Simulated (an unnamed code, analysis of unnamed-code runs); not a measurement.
# Migration in Ga2S3 (Cc): H turning about S, charge +1

Aim: the barrier of one jump in Ga2S3 (Cc) at charge +1: H turning about S. The model is a cell of 20 host atoms with 1 H put in; H is the atom that moves.

Method: plane-wave PAW DFT, PBEsol; relaxation of all atoms of a defect supercell at fixed charge in a uniform background, in the unnamed code.

## Step 1: The structure

The cell holds 21 atoms: 8 Ga, 12 S and 1 H. Its edges and angles: a = 11.123 Å, b = 6.394 Å, c = 7.004 Å, α = 90.0°, β = 121.0°, γ = 90.0°. It derives from Ga2S3 (space group Cc). Nearest the centre at fractional (0.591, 0.382, 0.694): H21 at 0.70 Å, S19 at 1.13 Å, S12 at 2.59 Å, S16 at 2.66 Å, Ga5 at 2.68 Å, Ga1 at 3.08 Å, S17 at 3.17 Å, Ga4 at 3.48 Å. The cell carries charge +1.

The cell's shortest repeat is 6.4 Å.

## Step 2: Relaxation of the start point, charge +1

A barrier is counted from a minimum, so both ends are relaxed first. Small random displacements break the symmetry of the ideal sites, so that the defect can distort if it gains by it. The charge of +1 is set by the electron count, and a uniform background keeps the cell neutral.

The input, qp1_c20k8s.start/input.yaml:

```yaml
crystal:
  lattice:
    - [11.12258966, 0.0, -0.00846553]
    - [0.0, 6.39364799, 0.0]
    - [-3.60433981, 0.0, 6.00532893]
  atoms:
    - { symbol: Ga, position: [0.29732169, 0.56677801, 0.38064436] }
    - { symbol: Ga, position: [0.79732169, 0.06677801, 0.38064436] }
    - { symbol: Ga, position: [0.29732169, 0.43322199, 0.88064436] }
    - { symbol: Ga, position: [0.79732169, 0.93322199, 0.88064436] }
    - { symbol: Ga, position: [0.45640197, 0.09672304, 0.3715721] }
    - { symbol: Ga, position: [0.95640197, 0.59672304, 0.3715721] }
    - { symbol: Ga, position: [0.45640197, 0.90327696, 0.8715721] }
    - { symbol: Ga, position: [0.95640197, 0.40327696, 0.8715721] }
    - { symbol: S, position: [0.15932971, 0.40372983, 0.49486085] }
    - { symbol: S, position: [0.65932971, 0.90372983, 0.49486085] }
    - { symbol: S, position: [0.15932971, 0.59627017, 0.99486085] }
    - { symbol: S, position: [0.65932971, 0.09627017, 0.99486085] }
    - { symbol: S, position: [0.3225601, 0.91632735, 0.48680666] }
    - { symbol: S, position: [0.8225601, 0.41632735, 0.48680666] }
    - { symbol: S, position: [0.3225601, 0.08367265, 0.98680666] }
    - { symbol: S, position: [0.8225601, 0.58367265, 0.98680666] }
    - { symbol: S, position: [0.50338656, 0.58665389, 0.01711302] }
    - { symbol: S, position: [1.00338656, 0.08665389, 0.01711302] }
    - { symbol: S, position: [0.50338656, 0.41334611, 0.51711302] }
    - { symbol: S, position: [1.00338656, 0.91334611, 0.51711302] }
    - { symbol: H, position: [0.560382, 0.288217, 0.697669] }
total_charge: 1
basis:
  ecutwfc: 420
  xc_grid: 2
hamiltonian:
  xc: pbesol
kpoints:
  mp_grid: { grid: [2, 2, 2], shift: [0.5, 0.5, 0.5] }
scf:
  occupations: { method: fixed }
  max_iter: 120
output:
  forces: true
relax:
  f_tol: 0.02
  max_steps: 70
  random_displacement: { amplitude: 0.03, seed: 6237 }
```

Launch:

```sh
$ dft run input.yaml --threads 32 --pin off --max-ram 84787MiB --backend cuda --events-out ev --progress --plain --runs-dir out --max-vram 78GiB
```

Numbers of over 12 decimals in the logs are rounded to 6 here.

The log of the run:

```text
[... repeated set-up lines and file paths are left out, and long positions are rounded to six places ...]
The last accepted step is kept in <dir> (removed where the run ends without a failure and the disk answers)
Engine: dft, aarch64-unknown-linux-gnu
Pseudopotentials: kind: paw
Pseudopotential: Ga, paw, valence charge 13, recommended cutoff 420 eV (normal), Ga.paw
Pseudopotential: S, paw, valence charge 6, recommended cutoff 420 eV (normal), S.paw
Pseudopotential: H, paw, valence charge 1, recommended cutoff 420 eV (normal), H.paw
Functional definition: PBEsol
  exchange = pbesol_x
  correlation = pbesol_c
[...]
Crystal: 21 atoms, lattice volume = 426.867 Å³
Basis set: ecut = 420 eV, 8367 PW (Γ), exchange–correlation on 150×90×96 points (8 copies of the dense FFT grid, shifted against one another)
Bands: 109, of which v1, the nominal top of the filled ones, is band 88 counted from 1 (87 counted from 0)
Symmetry: 1 space group operations
k-points: 4 of 8 (time reversal used)
Non-local potential: Ga, projectors of the file, l = 0: 2, l = 1: 2, l = 2: 3, l = 3: 1
Non-local potential: S, projectors of the file, l = 0: 2, l = 1: 2, l = 2: 2
Non-local potential: H, projectors of the file, l = 0: 2, l = 1: 1
PAW form: soft (Blöchl's): semilocal exchange-correlation on the pseudo side does not see the compensation charge
PAW frozen core: Ga, regenerated for the run's functional, and the local potential with it (the file was generated under x = pbe(κ = 0.804, μ = 0.219515), c = pbe(β = 0.066725))
PAW frozen core: S, regenerated for the run's functional, and the local potential with it (the file was generated under x = pbe(κ = 0.804, μ = 0.219515), c = pbe(β = 0.066725))
PAW one-centre angular grid: Ga, 590 points (default); XC on 64 Gauss nodes
PAW one-centre angular grid: S, 110 points (default); XC on 64 Gauss nodes
PAW one-centre angular grid: H, 110 points (default); XC on 64 Gauss nodes
Initial density: superposition of atomic densities (neutral atoms scaled as one to the charged cell's electrons: chi_scale 0, normalization atom), corrected by the library's trained network
Initial wavefunctions: pseudopotential atomic-orbital guess
[...]
Functional: x = pbesol(κ = 0.804, μ = 0.123457), c = pbesol(β = 0.046)
SCF iter   1: F=—  HF=-40599.883577 eV  |F-HF|=—  |Δ(HF+E_count)|=         —  Δρ=1.66e-2  dr2=1.35e0  ethr=1.77e-3  ⟨swp⟩=5.0  Hψ=1312  notcnv=0  defer=76
preconditioner: auto → Resta (q_TF=auto, 2.354 Å⁻¹)  ε∞=3.8  [insulator: Δε(μ)=1.933 eV  Ē_g=14.316 eV  n_scr=100 (ndim 8)  ℏωp=23.8 eV  f_vac=0.018  ε∞_Penn≈3.8]
SCF iter   2: F=—  HF=-40599.439899 eV  |F-HF|=—  |Δ(HF+E_count)|=   4.44e-1  Δρ=4.19e-3  dr2=1.03e-1  ethr=7.68e-4  ⟨swp⟩=2.0  Hψ=833  notcnv=0  defer=71
[...]
SCF iter   7: F=-40599.369593 eV  HF=-40599.369594 eV  |F-HF|=2.79e-7  |Δ(HF+E_count)|=   1.82e-6  Δρ=2.00e-5  dr2=2.32e-6  ethr=5.68e-9  ⟨swp⟩=4.0  Hψ=1508  notcnv=0
SCF 1 converged in 7 iterations: F = -40599.369593 eV  dr2 = 2.32e-6
  greatest PAW one-centre occupation: 0.995 electrons in one spin orbital (limit 2), on the Ga atom at site 5 (counted from 0), in its partial waves of l = 2
relax step   1: F+E_penalty+E_count = -40599.36959337 eV  Δ(F+E_penalty+E_count) = +0.000e0 eV  max|allowed force component| = 1.644e0 eV/Å  Δτ_max = 0.0000 Å  (7 SCF iters, dr2 threshold 1.00e-5 eV, accepted)
[... the SCF cycles and remarks between the steps are left out from here to the last step ...]
relax step   2: F+E_penalty+E_count = -40599.91328241 eV  Δ(F+E_penalty+E_count) = -5.437e-1 eV  max|allowed force component| = 7.793e-1 eV/Å  Δτ_max = 0.1949 Å  (5 SCF iters, dr2 threshold 1.00e-4 eV, accepted)
relax step   3: F+E_penalty+E_count = -40600.07978799 eV  Δ(F+E_penalty+E_count) = -1.665e-1 eV  max|allowed force component| = 5.280e-1 eV/Å  Δτ_max = 0.1982 Å  (5 SCF iters, dr2 threshold 3.80e-5 eV, accepted)
relax step   4: F+E_penalty+E_count = -40600.15079090 eV  Δ(F+E_penalty+E_count) = -7.100e-2 eV  max|allowed force component| = 3.266e-1 eV/Å  Δτ_max = 0.2000 Å  (5 SCF iters, dr2 threshold 6.27e-5 eV, accepted)
relax step   5: F+E_penalty+E_count = -40600.18947465 eV  Δ(F+E_penalty+E_count) = -3.868e-2 eV  max|allowed force component| = 9.422e-2 eV/Å  Δτ_max = 0.1952 Å  (5 SCF iters, dr2 threshold 4.08e-5 eV, accepted)
relax step   6: F+E_penalty+E_count = -40600.20271188 eV  Δ(F+E_penalty+E_count) = -1.324e-2 eV  max|allowed force component| = 9.033e-2 eV/Å  Δτ_max = 0.1693 Å  (7 SCF iters, dr2 threshold 7.39e-7 eV, accepted)
relax step   7: F+E_penalty+E_count = -40600.20515600 eV  Δ(F+E_penalty+E_count) = -2.444e-3 eV  max|allowed force component| = 5.563e-2 eV/Å  Δτ_max = 0.0244 Å  (6 SCF iters, dr2 threshold 6.79e-7 eV, accepted)
relax step   8: F+E_penalty+E_count = -40600.20555885 eV  Δ(F+E_penalty+E_count) = -4.029e-4 eV  max|allowed force component| = 4.713e-2 eV/Å  Δτ_max = 0.0238 Å  (5 SCF iters, dr2 threshold 1.17e-6 eV, accepted)
relax step   9: F+E_penalty+E_count = -40600.20589348 eV  Δ(F+E_penalty+E_count) = -3.346e-4 eV  max|allowed force component| = 7.628e-3 eV/Å  Δτ_max = 0.0083 Å  (4 SCF iters, dr2 threshold 8.42e-7 eV, accepted)
[...]
iter 1 solved again at ethr=3.78e-10 eV; its pass at ethr=3.10e-3 eV (dr2=6.65e-7 eV) is discarded
SCF iter   1: F=—  HF=-40600.205916 eV  |F-HF|=—  |Δ(HF+E_count)|=         —  Δρ=1.06e-5  dr2=6.66e-7  ethr=3.78e-10  ⟨swp⟩=1.0  Hψ=976  notcnv=0  defer=56
[...]
SCF iter   2: F=—  HF=-40600.205894 eV  |F-HF|=—  |Δ(HF+E_count)|=   2.20e-5  Δρ=4.44e-6  dr2=1.11e-7  ethr=3.78e-10  ⟨swp⟩=2.0  Hψ=732  notcnv=0  defer=56
SCF iter   3: F=-40600.205894 eV  HF=-40600.205894 eV  |F-HF|=4.32e-9  |Δ(HF+E_count)|=   1.42e-9  Δρ=2.69e-6  dr2=4.67e-8  ethr=5.68e-11  ⟨swp⟩=4.0  Hψ=1185  notcnv=0
SCF 10 converged in 3 iterations: F = -40600.205894 eV  dr2 = 4.67e-8
relax step  10: F+E_penalty+E_count = -40600.20589401 eV  Δ(F+E_penalty+E_count) = -5.290e-7 eV  max|allowed force component| = 7.649e-3 eV/Å  Δτ_max = 0.0000 Å  (3 SCF iters, accepted)
SCF converged after 3 iterations
Free energy (F): -40600.205894 eV
Harris-Foulkes:  -40600.205894 eV  (|F-HF|=4.32e-9)
Internal energy: -40600.205894 eV  (E = F + TS)
E sigma→0 (E₀):  -40600.205894 eV
Fermi energy:    5.658402 eV
--- Per-component energies (eV) ---
  E_band       = -707.133808
  E_kinetic    = 2200.278021
  E_local      = -19965.912654  (includes V_loc(G=0)·N_el)
  E_nonlocal   = 3769.435264
  E_hartree    = 9087.932476
  E_xc         = -1693.332265
  E_vxc        = -1503.208000  (∫ρ·V_xc dr)
  E_paw        = -22625.859854  (= ΣΔE_a)
  E_vpaw       = -3383.589178  (= ΣTr[D̂ρ^β])
  E_aug_tail   = -0.002012  (compensation charges beyond the density's cutoff)
  E_ewald      = -11380.392083
  E_core_change = 7.647214  (= ΣΔE_core)
  E_smearing   = -0.000000  (= −TS)
  E_closure    = -0.000000  (closes the sum)
  E_deformation_potential = 12.230425  (in the stress; not in F)
  Σ components = -40600.205894   (vs F -40600.205894, Δ=0.00e0)
--- Forces (eV/Å), atoms counted from 1 ---
  atom   1  Ga     0.00630923     0.00716489    -0.00148193
  atom   2  Ga    -0.00410609     0.00040194     0.00336458
  atom   3  Ga    -0.00060404    -0.00609047     0.00700264
  atom   4  Ga     0.00279250     0.00259258    -0.00309724
  atom   5  Ga     0.00367687    -0.00380291    -0.00412832
  atom   6  Ga    -0.00587244     0.00054526    -0.00511953
  atom   7  Ga    -0.00153709     0.00394894    -0.00475968
  atom   8  Ga    -0.00004242    -0.00458527     0.00198209
  atom   9  S      0.00092696    -0.00123292     0.00018008
  atom  10  S      0.00039834    -0.00183845     0.00104732
  atom  11  S     -0.00014143     0.00007820     0.00005713
  atom  12  S     -0.00168758    -0.00002307    -0.00063338
  atom  13  S     -0.00061492     0.00079952     0.00450332
  atom  14  S      0.00287390    -0.00044642    -0.00436174
  atom  15  S      0.00206601     0.00352463    -0.00361339
  atom  16  S     -0.00126925    -0.00179383     0.00399973
  atom  17  S     -0.00112577    -0.00156760     0.00094448
  atom  18  S     -0.00085533     0.00382599    -0.00243868
  atom  19  S     -0.00086151    -0.00517364    -0.00039104
  atom  20  S      0.00111087     0.00175250    -0.00072842
  atom  21  H     -0.00140922     0.00192495     0.00764810
  max |Σ_I F_I| component: 2.76e-5 eV/Å
--- Relaxed structure (10 steps of the walk, 10 accepted, 0 SCFs on fresh bases) ---
  F+E_penalty+E_count = -40600.20589401 eV   max|allowed force component| = 7.649e-3 eV/Å
  atoms:
    - { symbol: Ga, position: [0.282797, 0.579427, 0.369006] }
    - { symbol: Ga, position: [0.804252, 0.065790, 0.383078] }
    - { symbol: Ga, position: [0.295138, 0.419338, 0.876167] }
    - { symbol: Ga, position: [0.805569, 0.922636, 0.886071] }
    - { symbol: Ga, position: [0.461610, 0.079026, 0.378343] }
    - { symbol: Ga, position: [0.955961, 0.592071, 0.370941] }
    - { symbol: Ga, position: [0.463398, 0.889881, 0.884558] }
    - { symbol: Ga, position: [0.958574, 0.393448, 0.871401] }
    - { symbol: S, position: [0.159287, 0.394032, 0.490388] }
    - { symbol: S, position: [0.665519, 0.901062, 0.497597] }
    - { symbol: S, position: [0.159989, 0.594560, 0.987861] }
    - { symbol: S, position: [0.663215, 0.083163, 0.994826] }
    - { symbol: S, position: [0.324962, 0.921819, 0.497487] }
    - { symbol: S, position: [0.823447, 0.413418, 0.487163] }
    - { symbol: S, position: [0.326974, 0.070265, 0.996329] }
    - { symbol: S, position: [0.824802, 0.573154, 0.986045] }
    - { symbol: S, position: [0.505874, 0.558912, 0.001445] }
    - { symbol: S, position: [1.010465, 0.076390, 0.014564] }
    - { symbol: S, position: [0.500276, 0.426773, 0.494760] }
    - { symbol: S, position: [1.008734, 0.909859, 0.512764] }
    - { symbol: H, position: [0.520754, 0.409907, 0.708841] }
```

Run time: 4.2 s. Hardware: 1 × NVIDIA GB200 with 32 threads of Arm Neoverse V2, shared host; peak memory 1.2 GiB.

Step by step:

| step | energy less that of the first step (eV) | largest force component (eV/Å) |
| --- | --- | --- |
| 1 | 0.0000 | 1.6440 |
| 2 | -0.5437 | 0.7793 |
| 3 | -0.7102 | 0.5280 |
| 4 | -0.7812 | 0.3266 |
| 5 | -0.8199 | 0.0942 |
| 6 | -0.8331 | 0.0903 |
| 7 | -0.8356 | 0.0556 |
| 8 | -0.8360 | 0.0471 |
| 9 | -0.8363 | 0.0076 |
| 10 | -0.8363 | 0.0076 |

The atoms that moved most (Å, from the sites as typed, ahead of the random displacement, the mean shift of all atoms taken out):

| atom | dx | dy | dz | length |
| --- | --- | --- | --- | --- |
| H21 | -0.486 | 0.782 | 0.071 | 0.923 |
| S17 | 0.079 | -0.173 | -0.091 | 0.211 |
| Ga1 | -0.124 | 0.085 | -0.066 | 0.165 |
| S19 | 0.041 | 0.090 | -0.131 | 0.164 |
| Ga5 | 0.029 | -0.109 | 0.044 | 0.121 |
| Ga7 | 0.026 | -0.082 | 0.081 | 0.118 |
| S18 | 0.083 | -0.062 | -0.012 | 0.104 |
| S15 | 0.010 | -0.082 | 0.061 | 0.102 |

Neighbours of H21 at the end:

| atom | distance (Å) |
| --- | --- |
| S19 | 1.400 |
| S17 | 2.342 |
| Ga1 | 2.712 |
| S12 | 2.760 |
| Ga5 | 2.949 |
| S16 | 3.087 |
| Ga3 | 3.272 |
| Ga7 | 3.485 |
| S9 | 3.489 |

Read from the output:

```
free energy                                                                                       : -40600.2059 eV
r.m.s. move of the farther half of the atoms                                                      : 0.06674 Å
largest move from the ideal geometry of this structure, a common shift of the far atoms taken out : 0.9728 Å
```

The relaxation gained 0.836 eV and ended with a largest force component of 0.0076 eV/Å.

## Step 3: Relaxation of the end point, charge +1

The end point is relaxed in the same cell and settings, so that the two energies compare. Atoms more than 3.2 Å from the middle of the hop start where the first relaxation left them, the nearer ones on or close to their ideal places, with small random displacements.

The input, qp1_c20k8s.end/input.yaml:

```yaml
crystal:
  lattice:
    - [11.12258966, 0.0, -0.00846553]
    - [0.0, 6.39364799, 0.0]
    - [-3.60433981, 0.0, 6.00532893]
  atoms:
    - { symbol: Ga, position: [0.29732169, 0.56677801, 0.38064436] }
    - { symbol: Ga, position: [0.80113623, 0.07238971, 0.3818641] }
    - { symbol: Ga, position: [0.29202229, 0.4259376, 0.87495262] }
    - { symbol: Ga, position: [0.80245314, 0.92923515, 0.88485659] }
    - { symbol: Ga, position: [0.45640197, 0.09672304, 0.3715721] }
    - { symbol: Ga, position: [0.95284502, 0.5986706, 0.36972675] }
    - { symbol: Ga, position: [0.46028207, 0.89648042, 0.88334412] }
    - { symbol: Ga, position: [0.95545833, 0.40004765, 0.87018683] }
    - { symbol: S, position: [0.15617117, 0.40063168, 0.48917362] }
    - { symbol: S, position: [0.66240318, 0.90766186, 0.49638226] }
    - { symbol: S, position: [0.15687277, 0.60115927, 0.98664654] }
    - { symbol: S, position: [0.65932971, 0.09627017, 0.99486085] }
    - { symbol: S, position: [0.32184563, 0.92841821, 0.49627286] }
    - { symbol: S, position: [0.82033093, 0.42001712, 0.48594825] }
    - { symbol: S, position: [0.32385784, 0.07686471, 0.99511462] }
    - { symbol: S, position: [0.8225601, 0.58367265, 0.98680666] }
    - { symbol: S, position: [0.50338656, 0.58665389, 0.01711302] }
    - { symbol: S, position: [1.00734927, 0.08298928, 0.01334931] }
    - { symbol: S, position: [0.50338656, 0.41334611, 0.51711302] }
    - { symbol: S, position: [1.00561776, 0.91645852, 0.51154947] }
    - { symbol: H, position: [0.621331, 0.47624, 0.691002] }
total_charge: 1
basis:
  ecutwfc: 420
  xc_grid: 2
hamiltonian:
  xc: pbesol
kpoints:
  mp_grid: { grid: [2, 2, 2], shift: [0.5, 0.5, 0.5] }
scf:
  occupations: { method: fixed }
  max_iter: 120
output:
  forces: true
relax:
  f_tol: 0.02
  max_steps: 70
  random_displacement: { amplitude: 0.01, seed: 6237 }
```

The log of the run:

```text
[...]
Crystal: 21 atoms, lattice volume = 426.867 Å³
Basis set: ecut = 420 eV, 8367 PW (Γ), exchange–correlation on 150×90×96 points (8 copies of the dense FFT grid, shifted against one another)
Bands: 109, of which v1, the nominal top of the filled ones, is band 88 counted from 1 (87 counted from 0)
[... 1 set-up line as in the run before ...]
k-points: 4 of 8 (time reversal used)
[...]
SCF iter   1: F=—  HF=-40599.624771 eV  |F-HF|=—  |Δ(HF+E_count)|=         —  Δρ=1.67e-2  dr2=1.36e0  ethr=1.77e-3  ⟨swp⟩=5.0  Hψ=1316  notcnv=0  defer=74
[...]
SCF iter   2: F=—  HF=-40599.180402 eV  |F-HF|=—  |Δ(HF+E_count)|=   4.44e-1  Δρ=4.24e-3  dr2=1.04e-1  ethr=7.74e-4  ⟨swp⟩=3.0  Hψ=834  notcnv=0  defer=74
[...]
- { symbol: Ga, position: [0.298140, 0.428751, 0.876539] }
    - { symbol: Ga, position: [0.808535, 0.932012, 0.886225] }
    - { symbol: Ga, position: [0.464651, 0.088136, 0.378535] }
    - { symbol: Ga, position: [0.958790, 0.601586, 0.370937] }
    - { symbol: Ga, position: [0.466389, 0.899403, 0.884697] }
    - { symbol: Ga, position: [0.961544, 0.402843, 0.871536] }
    - { symbol: S, position: [0.162292, 0.403684, 0.490649] }
    - { symbol: S, position: [0.668512, 0.910097, 0.497787] }
    - { symbol: S, position: [0.162958, 0.603940, 0.988077] }
    - { symbol: S, position: [0.666230, 0.092566, 0.995104] }
    - { symbol: S, position: [0.327938, 0.931301, 0.497731] }
    - { symbol: S, position: [0.826369, 0.422873, 0.487237] }
    - { symbol: S, position: [0.329988, 0.079714, 0.996546] }
    - { symbol: S, position: [0.827671, 0.582486, 0.986138] }
    - { symbol: S, position: [0.508869, 0.568389, 0.001706] }
    - { symbol: S, position: [1.013386, 0.085830, 0.014596] }
    - { symbol: S, position: [0.503238, 0.435859, 0.495342] }
    - { symbol: S, position: [1.011648, 0.919369, 0.512765] }
    - { symbol: H, position: [0.523875, 0.419239, 0.709620] }
[key lines of the parts left out:]
SCF converged after 5 iterations
Free energy (F): -40600.205924 eV
Fermi energy:    5.658194 eV
```

Elapsed: 4.2 s, on 1 × NVIDIA GB200 with 32 threads; peak memory 1.1 GiB; 19 s of CPU time.

Step by step:

| step | energy less that of the first step (eV) | largest force component (eV/Å) |
| --- | --- | --- |
| 1 | 0.0000 | 1.9991 |
| 2 | -0.5916 | 0.6534 |
| 3 | -0.7853 | 1.0668 |
| 4 | -0.9312 | 0.4428 |
| 5 | -1.0175 | 0.2693 |
| 6 | -1.0635 | 0.1139 |
| 7 | -1.0907 | 0.1274 |
| 8 | -1.0951 | 0.0675 |
| 9 | -1.0961 | 0.0295 |
| 10 | -1.0962 | 0.0067 |

The atoms that moved most (Å, from the sites as typed, ahead of the random displacement, the mean shift of all atoms taken out):

| atom | dx | dy | dz | length |
| --- | --- | --- | --- | --- |
| H21 | -1.153 | -0.363 | 0.114 | 1.214 |
| S19 | 0.075 | 0.145 | -0.130 | 0.209 |
| S17 | 0.115 | -0.115 | -0.091 | 0.187 |
| Ga1 | -0.088 | 0.143 | -0.067 | 0.181 |
| Ga5 | 0.065 | -0.054 | 0.043 | 0.095 |
| S12 | 0.074 | -0.022 | 0.003 | 0.078 |
| S9 | 0.061 | 0.021 | 0.010 | 0.065 |
| Ga7 | 0.061 | 0.020 | 0.009 | 0.065 |

The relaxed structure:

```xyz
21
Lattice="11.1226 0.0000 -0.0085 0.0000 6.3936 0.0000 -3.6043 0.0000 6.0053" Properties=species:S:1:pos:R:3 pbc="T T T"
Ga    1.8489    3.7655    2.2155
Ga    7.5959    0.4807    2.2955
Ga    0.1567    2.7413    5.2614
Ga    5.7987    5.9590    5.3152
Ga    3.8038    0.5635    2.2693
Ga    9.3272    3.8463    2.2195
Ga    1.9987    5.7505    5.3090
Ga    7.5535    2.5756    5.2257
S     0.0366    2.5810    2.9451
S     5.6414    5.8188    2.9837
S    -1.7488    3.8614    5.9323
S     3.8235    0.5918    5.9703
S     1.8535    5.9544    2.9863
S     7.4352    2.7037    2.9190
S     0.0784    0.5097    5.9818
S     5.6515    3.7242    5.9151
S     5.6538    3.6341    0.0059
S    11.2189    0.5488    0.0791
S     3.8119    2.7867    2.9704
S     9.4040    5.8781    3.0708
H     3.2691    2.6805    4.2571
```

Neighbours of H21 at the end:

| atom | distance (Å) |
| --- | --- |
| S19 | 1.400 |
| S17 | 2.340 |
| Ga1 | 2.713 |
| S12 | 2.758 |
| Ga5 | 2.953 |
| S16 | 3.084 |
| Ga3 | 3.271 |
| Ga7 | 3.485 |
| S9 | 3.490 |

This step gave:

```
free energy                                                                                       : -40600.2059 eV
r.m.s. move of the farther half of the atoms                                                      : 0.06673 Å
largest move from the ideal geometry of this structure, a common shift of the far atoms taken out : 1.277 Å
```

The relaxation gained 1.096 eV and ended with a largest force component of 0.0067 eV/Å. The end lies within 1 meV of the start.

## Step 4: No path, charge +1

Analysis of the runs above: comparison of two relaxed ends, PBEsol.

It gives:

```
outcome            : both ends relax to one structure
largest difference : 0.003742 Å
energy difference  : -2.95e-5 eV
```

## Step 5: Summary of results

| Property | Result |
| --- | --- |
| outcome | both ends relax to one structure |

What this shows: Start and end relaxed into one structure, so no band was run. The largest move in the relaxations was 1.3 Å. This doesn't show that a second stable place is lacking: the end was set up from the relaxed start, and an atom can slide across on the way. What this leaves open: periodic copies of the defect are only 6.4 Å apart.

[Logs are printed without paths, hosts, clocks, repeated set-up lines and the standing remarks that a program may print on its own settings, such as how far it seeks lower states.]

[Hosts, paths, dates, database ids (printed as entryN), source tags and the programs' standing remarks are cut or masked in the printed files.]
